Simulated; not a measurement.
**V_N (site 2) in Al3GaN4 (Pm), charge +2**

Wanted: the geometry of V_N (site 2) at charge +2 in Al3GaN4 (Pm), and the states that it brings. We take a cell of 96 host atoms with 1 N taken out.

Program: an electronic-structure code. Level of theory: plane-wave PAW DFT, PBEsol; relaxation and single points of a defect supercell at fixed charge in a uniform background. Results are calculated unless marked as measured.

### Step 1. Starting point

The cell holds 95 atoms: 36 Al, 12 Ga and 47 N. Cell: a = 10.087 Å, b = 9.390 Å, c = 10.836 Å, α = 90.0°, β = 90.0°, γ = 90.0°. It derives from Al3GaN4 (space group Pm). Nearest the centre at fractional (0.313, 0.500, 0.420): Al24 at 1.88 Å, Al65 at 1.90 Å, Ga35 at 1.93 Å, Ga20 at 1.93 Å, N84 at 3.06 Å, N68 at 3.06 Å, N47 at 3.06 Å, N31 at 3.06 Å. The cell carries charge +2.

Known beforehand: the electronic dielectric constant, (4.99, 4.79, 4.80), and the static one, (9.98, 8.63, 8.67), from a response run on this crystal (DFPT, PBEsol) at that run's own cell.

The cell's shortest repeat is 9.4 Å.

The run is spin-polarised, with the moment locked to 1 μB.

### Step 2. Relaxation, PBEsol

Random displacements of about 0.05 Å break the site symmetry at the start, so that the relaxation can reach a distorted minimum if there is one. Forces are taken at one point at (¼, ¼, ¼). The cell holds 2 electrons fewer than the neutral one, with a uniform background that keeps it neutral on the whole. The electron count is odd, so at least one spin is unpaired; this run locks the moment at 1 μB.

The input, qp2_M1.relax/input.yaml:

```yaml
crystal:
  lattice:
    - [5.04346018, 0.0, 0.00012639]
    - [0.0, 3.13005226, 0.0]
    - [-0.00322408, 0.0, 5.41800952]
  atoms:
    - { symbol: Al, position: [0.50022857, 0.5, 0.16733093] }
    - { symbol: Al, position: [0.00091951, 0.5, 0.83480524] }
    - { symbol: Al, position: [0.00108727, 0.0, 0.33169215] }
    - { symbol: Ga, position: [0.49941951, 0.0, 0.66620202] }
    - { symbol: "N", position: [0.11117457, 0.0, 0.66632662] }
    - { symbol: "N", position: [0.12245535, 0.5, 0.16715505] }
    - { symbol: "N", position: [0.6251239, 0.5, 0.84019356] }
    - { symbol: "N", position: [0.62319033, 0.0, 0.32629544] }
  supercell: [2, 3, 2]
  defects: [{ vacancy: 22 }]
total_charge: 2
basis:
  ecutwfc: 420
  xc_grid: 2
hamiltonian:
  xc: pbesol
kpoints:
  mp_grid: { grid: [1, 1, 1], shift: [0.25, 0.25, 0.25] }
magnetization:
  spin_polarized: true
  initial_magnetization: 1
  spin_locking: { lock_magnetization: hard }
scf:
  occupations: { method: fixed }
  max_iter: 60
output:
  forces: true
  charged_corrections: { epsilon: [4.99, 4.79, 4.8], static_epsilon: [9.98, 8.63, 8.67] }
relax:
  f_tol: 0.02
  max_steps: 80
  random_displacement: { amplitude: 0.05, seed: 1142 }
checkpoint:
  write: "../qp2_M1.relax.run"
  compress: false
  write_wavefunctions: true
  write_every: 100000
```

On the command line:

```console
> dft run input.yaml --threads 4 --pin off --max-ram 7536MiB --backend cpu --events-out ev --progress --plain --runs-dir out
```

Numbers of over 12 decimals in the logs are rounded to 6 here.

Log:

```text
[... repeated set-up lines and file paths are left out, and long positions are rounded to six places ...]
Engine: dft, aarch64-unknown-linux-gnu
Pseudopotentials: kind: paw
Pseudopotential: Al, paw, valence charge 3, recommended cutoff 420 eV (normal), Al.paw
Pseudopotential: Ga, paw, valence charge 13, recommended cutoff 420 eV (normal), Ga.paw
Pseudopotential: N, paw, valence charge 5, recommended cutoff 420 eV (normal), N.paw
Functional definition: PBEsol
  exchange = pbesol_x
  correlation = pbesol_c
Crystal: 95 atoms, lattice volume = 1026.364 Å³
Basis set: ecut = 420 eV, 20007 PW (Γ), exchange–correlation on 144×128×150 points (8 copies of the dense FFT grid, shifted against one another)
Bands: 344, of which v1, the nominal top of the filled ones, is band 249 counted from 1 (248 counted from 0)
Symmetry: 1 space group operations
k-points: 1
Non-local potential: Al, projectors of the file, l = 0: 2, l = 1: 2, l = 2: 1
Non-local potential: Ga, projectors of the file, l = 0: 2, l = 1: 2, l = 2: 3, l = 3: 1
Non-local potential: N, projectors of the file, l = 0: 2, l = 1: 2, l = 2: 1
PAW form: soft (Blöchl's): semilocal exchange-correlation on the pseudo side does not see the compensation charge
PAW frozen core: Al, regenerated for the run's functional, and the local potential with it (the file was generated under x = pbe(κ = 0.804, μ = 0.219515), c = pbe(β = 0.066725))
PAW frozen core: Ga, regenerated for the run's functional, and the local potential with it (the file was generated under x = pbe(κ = 0.804, μ = 0.219515), c = pbe(β = 0.066725))
PAW frozen core: N, regenerated for the run's functional, and the local potential with it (the file was generated under x = pbe(κ = 0.804, μ = 0.219515), c = pbe(β = 0.066725))
PAW one-centre angular grid: Al, 110 points (default); XC on 64 Gauss nodes
PAW one-centre angular grid: Ga, 590 points (default); XC on 64 Gauss nodes
PAW one-centre angular grid: N, 110 points (default); XC on 64 Gauss nodes
Initial density: superposition of atomic densities (chi_scale 0.1, normalization cell, long waves kept (reshape's long-wave potential 0.27 eV rms))
Starting moments: Σ|m| = 1 μB on 95 of 95 sites
Initial wavefunctions: pseudopotential atomic-orbital guess
Functional: x = pbesol(κ = 0.804, μ = 0.123457), c = pbesol(β = 0.046)
SCF iter   1: F=—  HF=-81778.916722 eV  |F-HF|=—  |Δ(HF+E_count)|=         —  Δρ=6.45e-2 (↑6.38e-2 ↓6.45e-2)  dr2=1.88e2  dr2_m=5.16e-2  M=1.000 μB ∫|m|=1.021 μB  β_m=0.30  ethr=3.10e-3  ⟨swp⟩=5.0  Hψ=2070  notcnv=0  defer=186
preconditioner: auto → Resta (q_TF=auto, 2.418 Å⁻¹)  ε∞=3.6  [insulator: Δε(μ)=0.985 eV  Ē_g=15.892 eV  n_scr=252 (ndim 8)  ℏωp=25.8 eV  f_vac=0.000  ε∞_Penn≈3.6]
spin=Collinear: Resta preconditioning applied to the charge; magnetization (m = ρ↑ − ρ↓) channel mixes plain (no charge-response kernel on spin).
SCF iter   2: F=—  HF=-81736.018432 eV  |F-HF|=—  |Δ(HF+E_count)|=    4.29e1  Δρ=3.34e-2 (↑3.31e-2 ↓3.34e-2)  dr2=4.80e1  dr2_m=1.37e-2  M=1.000 μB ∫|m|=1.010 μB  β_m=0.44  ethr=3.10e-3  ⟨swp⟩=3.0  Hψ=1213  notcnv=0  defer=186
SCF iter   3: F=—  HF=-81722.044325 eV  |F-HF|=—  |Δ(HF+E_count)|=    1.40e1  Δρ=1.36e-2 (↑1.28e-2 ↓1.36e-2)  dr2=5.21e0  dr2_m=4.67e-2  M=1.000 μB ∫|m|=1.070 μB  β_m=0.69  ethr=3.10e-3  ⟨swp⟩=3.0  Hψ=1030  notcnv=0  defer=187
SCF iter   4: F=—  HF=-81721.387582 eV  |F-HF|=—  |Δ(HF+E_count)|=   6.57e-1  Δρ=8.82e-3 (↑4.23e-3 ↓8.82e-3)  dr2=4.16e0  dr2_m=9.23e-2  M=1.000 μB ∫|m|=1.167 μB  β_m=0.54  ethr=1.05e-3  ⟨swp⟩=3.5  Hψ=1105  notcnv=0  defer=186
SCF iter   5: F=—  HF=-81720.743156 eV  |F-HF|=—  |Δ(HF+E_count)|=   6.44e-1  Δρ=4.00e-3 (↑1.35e-3 ↓4.00e-3)  dr2=6.03e-1  dr2_m=3.13e-2  M=1.000 μB ∫|m|=1.112 μB  β_m=0.72  ethr=8.38e-4  ⟨swp⟩=2.0  Hψ=661  notcnv=0  defer=187
SCF iter   6: F=—  HF=-81720.754828 eV  |F-HF|=—  |Δ(HF+E_count)|=   1.17e-2  Δρ=2.75e-3 (↑7.21e-4 ↓2.75e-3)  dr2=2.41e-1  dr2_m=1.60e-2  M=1.000 μB ∫|m|=1.098 μB  β_m=0.71  ethr=1.21e-4  ⟨swp⟩=2.5  Hψ=697  notcnv=0  defer=187
SCF iter   7: F=—  HF=-81720.748903 eV  |F-HF|=—  |Δ(HF+E_count)|=   5.92e-3  Δρ=2.03e-3 (↑5.39e-4 ↓2.03e-3)  dr2=1.43e-1  dr2_m=8.40e-3  M=1.000 μB ∫|m|=1.097 μB  β_m=0.58  ethr=4.85e-5  ⟨swp⟩=2.0  Hψ=611  notcnv=0  defer=187
SCF iter   8: F=—  HF=-81720.739280 eV  |F-HF|=—  |Δ(HF+E_count)|=   9.62e-3  Δρ=1.78e-3 (↑2.36e-4 ↓1.78e-3)  dr2=1.04e-1  dr2_m=6.96e-3  M=1.000 μB ∫|m|=1.104 μB  β_m=0.55  ethr=2.88e-5  ⟨swp⟩=2.0  Hψ=512  notcnv=0  defer=187
SCF iter   9: F=—  HF=-81720.730696 eV  |F-HF|=—  |Δ(HF+E_count)|=   8.58e-3  Δρ=9.49e-4 (↑9.73e-5 ↓9.49e-4)  dr2=1.80e-2  dr2_m=2.08e-3  M=1.000 μB ∫|m|=1.097 μB  β_m=0.57  ethr=2.10e-5  ⟨swp⟩=2.5  Hψ=512  notcnv=0  defer=187
SCF iter  10: F=—  HF=-81720.732790 eV  |F-HF|=—  |Δ(HF+E_count)|=   2.09e-3  Δρ=2.27e-3 (↑8.99e-5 ↓2.27e-3)  dr2=1.42e-1  dr2_m=1.21e-2  M=1.000 μB ∫|m|=1.106 μB  β_m=0.59  ethr=3.61e-6  ⟨swp⟩=2.5  Hψ=654  notcnv=0  defer=187  recentre
SCF iter  11: F=—  HF=-81720.731634 eV  |F-HF|=—  |Δ(HF+E_count)|=   1.16e-3  Δρ=1.04e-3 (↑7.99e-5 ↓1.04e-3)  dr2=3.15e-2  dr2_m=2.44e-3  M=1.000 μB ∫|m|=1.101 μB  β_m=0.43  ethr=3.61e-6  ⟨swp⟩=2.5  Hψ=718  notcnv=0  defer=187
SCF iter  12: F=—  HF=-81720.731515 eV  |F-HF|=—  |Δ(HF+E_count)|=   1.20e-4  Δρ=1.05e-3 (↑3.08e-5 ↓1.05e-3)  dr2=3.37e-2  dr2_m=2.57e-3  M=1.000 μB ∫|m|=1.102 μB  β_m=0.49  ethr=3.61e-6  ⟨swp⟩=1.0  Hψ=505  notcnv=0  defer=186
SCF iter  13: F=—  HF=-81720.729750 eV  |F-HF|=—  |Δ(HF+E_count)|=   1.76e-3  Δρ=4.04e-4 (↑2.52e-5 ↓4.04e-4)  dr2=3.26e-3  dr2_m=3.96e-4  M=1.000 μB ∫|m|=1.100 μB  β_m=0.58  ethr=3.61e-6  ⟨swp⟩=2.0  Hψ=511  notcnv=0  defer=185
SCF iter  14: F=—  HF=-81720.729780 eV  |F-HF|=—  |Δ(HF+E_count)|=   2.96e-5  Δρ=1.92e-4 (↑3.38e-5 ↓1.92e-4)  dr2=1.12e-3  dr2_m=8.59e-5  M=1.000 μB ∫|m|=1.102 μB  β_m=0.68  ethr=6.56e-7  ⟨swp⟩=2.0  Hψ=939  notcnv=0  defer=185
SCF iter  15: F=—  HF=-81720.729758 eV  |F-HF|=—  |Δ(HF+E_count)|=   2.15e-5  Δρ=8.48e-5 (↑1.52e-5 ↓8.48e-5)  dr2=1.73e-4  dr2_m=1.73e-5  M=1.000 μB ∫|m|=1.102 μB  β_m=0.62  ethr=2.26e-7  ⟨swp⟩=1.5  Hψ=508  notcnv=0  defer=185
SCF iter  16: F=—  HF=-81720.729769 eV  |F-HF|=—  |Δ(HF+E_count)|=   1.03e-5  Δρ=1.41e-4 (↑6.15e-6 ↓1.41e-4)  dr2=5.70e-4  dr2_m=4.68e-5  M=1.000 μB ∫|m|=1.102 μB  β_m=0.56  ethr=3.49e-8  ⟨swp⟩=1.0  Hψ=505  notcnv=0  defer=185  recentre
SCF iter  17: F=—  HF=-81720.729753 eV  |F-HF|=—  |Δ(HF+E_count)|=   1.54e-5  Δρ=2.60e-5 (↑5.08e-6 ↓2.60e-5)  dr2=1.25e-5  dr2_m=1.59e-6  M=1.000 μB ∫|m|=1.102 μB  β_m=0.51  ethr=3.49e-8  ⟨swp⟩=1.5  Hψ=508  notcnv=0  defer=185
[...]
[... the SCF cycles and remarks between the steps are left out from here to the last step ...]
relax step   2: F+E_penalty+E_count = -81722.65324314 eV  Δ(F+E_penalty+E_count) = -1.923e0 eV  max|allowed force component| = 1.269e0 eV/Å  Δτ_max = 0.1050 Å  (7 SCF iters, dr2 threshold 1.00e-4 eV, accepted)
relax step   3: F+E_penalty+E_count = -81723.74283917 eV  Δ(F+E_penalty+E_count) = -1.090e0 eV  max|allowed force component| = 5.231e-1 eV/Å  Δτ_max = 0.1949 Å  (7 SCF iters, dr2 threshold 1.00e-4 eV, accepted)
relax step   4: F+E_penalty+E_count = -81723.85045711 eV  Δ(F+E_penalty+E_count) = -1.076e-1 eV  max|allowed force component| = 2.005e-1 eV/Å  Δτ_max = 0.0314 Å  (5 SCF iters, dr2 threshold 4.65e-5 eV, accepted)
relax step   5: F+E_penalty+E_count = -81723.86392429 eV  Δ(F+E_penalty+E_count) = -1.347e-2 eV  max|allowed force component| = 1.113e-1 eV/Å  Δτ_max = 0.0631 Å  (6 SCF iters, dr2 threshold 5.91e-6 eV, accepted)
relax step   6: F+E_penalty+E_count = -81723.86895120 eV  Δ(F+E_penalty+E_count) = -5.027e-3 eV  max|allowed force component| = 3.281e-2 eV/Å  Δτ_max = 0.0146 Å  (5 SCF iters, dr2 threshold 1.82e-6 eV, accepted)
SCF iter   1: F=—  HF=-81723.869472 eV  |F-HF|=—  |Δ(HF+E_count)|=         —  Δρ=1.68e-4 (↑1.62e-4 ↓1.68e-4)  dr2=8.28e-4  dr2_m=7.66e-6  M=1.000 μB ∫|m|=1.037 μB  β_m=0.30  ethr=4.32e-6  ⟨swp⟩=5.0  Hψ=1347  notcnv=0  defer=187
SCF iter   2: F=—  HF=-81723.869349 eV  |F-HF|=—  |Δ(HF+E_count)|=   1.23e-4  Δρ=1.12e-4 (↑1.09e-4 ↓1.12e-4)  dr2=3.44e-4  dr2_m=4.15e-6  M=1.000 μB ∫|m|=1.037 μB  β_m=0.55  ethr=1.67e-7  ⟨swp⟩=1.0  Hψ=704  notcnv=0  defer=186
SCF iter   3: F=—  HF=-81723.869288 eV  |F-HF|=—  |Δ(HF+E_count)|=   6.04e-5  Δρ=2.40e-5 (↑2.31e-5 ↓2.40e-5)  dr2=1.99e-5  dr2_m=3.14e-7  M=1.000 μB ∫|m|=1.037 μB  β_m=0.58  ethr=6.93e-8  ⟨swp⟩=2.0  Hψ=989  notcnv=0  defer=181
SCF iter   4: F=—  HF=-81723.869429 eV  |F-HF|=—  |Δ(HF+E_count)|=   1.40e-4  Δρ=8.27e-6 (↑7.78e-6 ↓8.27e-6)  dr2=2.30e-6  dr2_m=3.56e-8  M=1.000 μB ∫|m|=1.037 μB  β_m=0.79  ethr=4.01e-9  ⟨swp⟩=2.0  Hψ=988  notcnv=0  defer=181
SCF iter   5: F=—  HF=-81723.869429 eV  |F-HF|=—  |Δ(HF+E_count)|=   2.06e-7  Δρ=2.57e-6 (↑2.49e-6 ↓2.57e-6)  dr2=2.60e-7  dr2_m=1.18e-9  M=1.000 μB ∫|m|=1.037 μB  β_m=0.69  ethr=4.63e-10  ⟨swp⟩=2.0  Hψ=1003  notcnv=0  defer=181
SCF iter   6: F=-81723.869429 eV  HF=-81723.869429 eV  |F-HF|=3.14e-9  |Δ(HF+E_count)|=   9.19e-8  Δρ=7.22e-7 (↑7.12e-7 ↓7.22e-7)  dr2=1.91e-8  dr2_m=4.02e-10  M=1.000 μB ∫|m|=1.037 μB  ethr=2.01e-11  ⟨swp⟩=3.0  Hψ=1690  notcnv=0
SCF 7 converged in 6 iterations: F = -81723.869429 eV  dr2 = 1.91e-8
relax step   7: F+E_penalty+E_count = -81723.86942873 eV  Δ(F+E_penalty+E_count) = -4.775e-4 eV  max|allowed force component| = 1.530e-2 eV/Å  Δτ_max = 0.0185 Å  (6 SCF iters, accepted)
NSCF: frozen V_eff on 1 k-points
the band table was solved once a step of the walk had ended and its energy, with any forces and stress, was formed, with the checks that follow a solve (3260 applications of the Hamiltonian). They found nothing against the state; [...]
SCF converged after 6 iterations
Stability checked in part: among states of this total moment the steps that led to this state did not find it unstable. No probe was made; neither looks for a lower state of another moment (fixed_total_moment; see scf.lower_state_search)
Magnetization: 1.0000 μB (249.0000 up, 248.0000 down)
Absolute magnetization: 1.0415 μB (∫|ρ↑−ρ↓|, with the PAW one-centre terms)
Spin contamination: 0.0021 ħ² per cell (⟨S²⟩ above its minimum at these occupations)
Per-site moments (μB) at R_I (Å): [(0.000966146, 0.773295), (0.000411759, 0.778620), (1.481697894335052e-5, 0.784796), [... 92 left out ...]
Free energy (F): -81723.869429 eV
Harris-Foulkes:  -81723.869429 eV  (|F-HF|=3.14e-9)
Internal energy: -81723.869429 eV  (E = F + TS)
E sigma→0 (E₀):  -81723.869429 eV
Fermi energy:    8.047580 (↑ 8.047580, ↓ 7.474939) eV
--- Per-component energies (eV) ---
  E_band       = 206.049564
  E_kinetic    = 8512.049646
  E_local      = -38114.642139  (includes V_loc(G=0)·N_el)
  E_nonlocal   = 7658.459936
  E_hartree    = 16790.780157
  E_xc         = -5076.366163
  E_vxc        = -5371.463096  (∫ρ·V_xc dr)
  E_paw        = -45583.869601  (= ΣΔE_a)
  E_vpaw       = -6059.921466  (= ΣTr[D̂ρ^β])
  E_aug_tail   = 0.003408  (compensation charges beyond the density's cutoff)
  E_ewald      = -25922.650058
  E_core_change = 12.365383  (= ΣΔE_core)
  E_smearing   = -0.000000  (= −TS)
  E_closure    = -0.000000  (closes the sum)
  E_deformation_potential = 34.566251  (in the stress; not in F)
  Σ components = -81723.869429   (vs F -81723.869429, Δ=0.00e0)
--- Forces (eV/Å), atoms counted from 1 ---
  atom   1  Al     0.00306164     0.00198808     0.00689314
  atom   2  Al     0.00468700     0.00088866    -0.00552973
  [... 17 atoms left out ...]
  atom  20  Ga    -0.00604052     0.00495209     0.00298383
  [... 3 atoms left out ...]
  atom  24  Al    -0.00202828    -0.00051329    -0.00633642
  [... 4 atoms left out ...]
  atom  29  N     -0.00847669    -0.00019120     0.00085850
  [... 1 atom left out ...]
  atom  31  N      0.00119277     0.00020090     0.00543296
  [... 3 atoms left out ...]
  atom  35  Ga    -0.00708367    -0.00274816     0.00125082
  [... 11 atoms left out ...]
  atom  47  N      0.00122966     0.00020010     0.00508902
  [... 17 atoms left out ...]
  atom  65  Al    -0.01529835     0.00008861    -0.00128240
  [... 2 atoms left out ...]
  atom  68  N      0.00603522     0.00816271     0.00108264
  [... 8 atoms left out ...]
  atom  77  N      0.01055969    -0.00004539    -0.00603800
  [... 6 atoms left out ...]
  atom  84  N      0.00648902    -0.00848154     0.00149911
  [... 11 atoms left out ...]
  max |Σ_I F_I| component: 5.37e-5 eV/Å
--- Charged-cell corrections in eV (Makov–Payne, q = +2.000 e, ε = [9.980, 8.630, 8.670]) ---
  F (periodic)     = -81723.869429  (uncorrected; the corrections below are reported, never added to it)
  E_corr1          = +0.886747  (monopole, q²α_M/2ε̄L, of the cell on which ε is isotropic)
  F Makov-Payne    = -81722.982682  (F + E_corr1; no measured alignment; for a localised charge, not one spread in a band: unchecked)
  no potential alignment in this run, which stands beside a crystal: run the host's input off dft write-host-input, and read the two finished runs by dft place-levels (neither reads a slab, a wire or a sheet, whose cell leaves a vacuum)
--- Band table (eV) ---
  k-point 0 ↑: bands = ["-7.6041", "-7.2844", "-7.2772", "-7.1827", [... 336 left out ...] "17.3478", "17.3543", "17.4073", "17.4284"]
  k-point 0 ↓: bands = ["-7.5892", "-7.2681", "-7.2644", "-7.1643", [... 336 left out ...] "17.3556", "17.3663", "17.4212", "17.4460"]
--- Relaxed structure (7 steps of the walk, 7 accepted, 0 SCFs on fresh bases) ---
  F+E_penalty+E_count = -81723.86942873 eV   max|allowed force component| = 1.530e-2 eV/Å
  atoms:
    - { symbol: Al, position: [0.249296, 0.165001, 0.082669] }
    - { symbol: Al, position: [-0.001027, 0.164802, 0.419276] }
    [... 17 atoms left out ...]
    - { symbol: Ga, position: [0.243645, 0.322803, 0.327080] }
    [... 3 atoms left out ...]
    - { symbol: Al, position: [0.241478, 0.499850, 0.601363] }
    [... 4 atoms left out ...]
    - { symbol: N, position: [0.058643, 0.499925, 0.583558] }
    [... 1 atom left out ...]
    - { symbol: N, position: [0.311429, 0.333326, 0.662484] }
    [... 3 atoms left out ...]
    - { symbol: Ga, position: [0.243625, 0.676857, 0.327032] }
    [... 11 atoms left out ...]
    - { symbol: N, position: [0.311407, 0.666458, 0.662420] }
    [... 17 atoms left out ...]
    - { symbol: Al, position: [0.536270, 0.499922, 0.417048] }
    [... 2 atoms left out ...]
    - { symbol: N, position: [0.554895, 0.331936, 0.332615] }
    [... 8 atoms left out ...]
    - { symbol: N, position: [0.560477, 0.499909, 0.585040] }
    [... 6 atoms left out ...]
    - { symbol: N, position: [0.554914, 0.667908, 0.332620] }
    [... 11 atoms left out ...]
```

Elapsed: 4.5 min, on 4 threads of Arm Neoverse V1, shared host; peak memory 3.8 GiB; 18 min of CPU time.

The steps of the relaxation:

```csv
step,energy less that of the first step (eV),largest force component (eV/Å)
1,0.0000,1.7156
2,-1.9235,1.2693
3,-3.0131,0.5231
4,-3.1207,0.2005
5,-3.1342,0.1113
6,-3.1392,0.0328
7,-3.1397,0.0153
```

The atoms that moved most (Å, from the sites as typed, ahead of the random displacement, the mean shift of all atoms taken out):

```csv
atom,dx,dy,dz,length
Al65,0.366,0.000,-0.008,0.366
Al24,-0.083,-0.001,0.188,0.205
Ga20,-0.057,-0.098,-0.069,0.133
Ga35,-0.057,0.097,-0.070,0.132
Ga67,0.036,-0.034,-0.023,0.055
Ga83,0.036,0.034,-0.023,0.054
N70,-0.052,0.000,0.001,0.052
Al72,0.027,0.000,0.040,0.048
```

The largest force component ends at 0.0153 eV/Å, within the tolerance of 0.02 eV/Å. The energy fell by 3.14 eV, counted from the randomly displaced start.

Neighbours of the ideal centre at the end:

| atom | distance (Å) |
| --- | --- |
| Ga35 | 2.063 |
| Ga20 | 2.066 |
| Al24 | 2.091 |
| Al65 | 2.257 |
| N47 | 3.056 |
| N31 | 3.057 |
| N84 | 3.060 |
| N68 | 3.061 |
| N77 | 3.073 |
| N38 | 3.109 |
| N7 | 3.111 |
| N29 | 3.115 |

[end of part 1 of 2]

[Logs are printed without paths, hosts, clocks, repeated set-up lines and the standing remarks that a program may print on its own settings, such as how far it seeks lower states.]

[Hosts, paths, dates, database ids (printed as entryN), source tags and the programs' standing remarks are cut or masked in the printed files.]

[A defect's name tells the site on which it was built; relaxed atoms can leave that site.]

[For some hosts the program warned that the k-mesh of the response run may be too coarse for force constants and the static dielectric constant; such warnings are not shown here.]
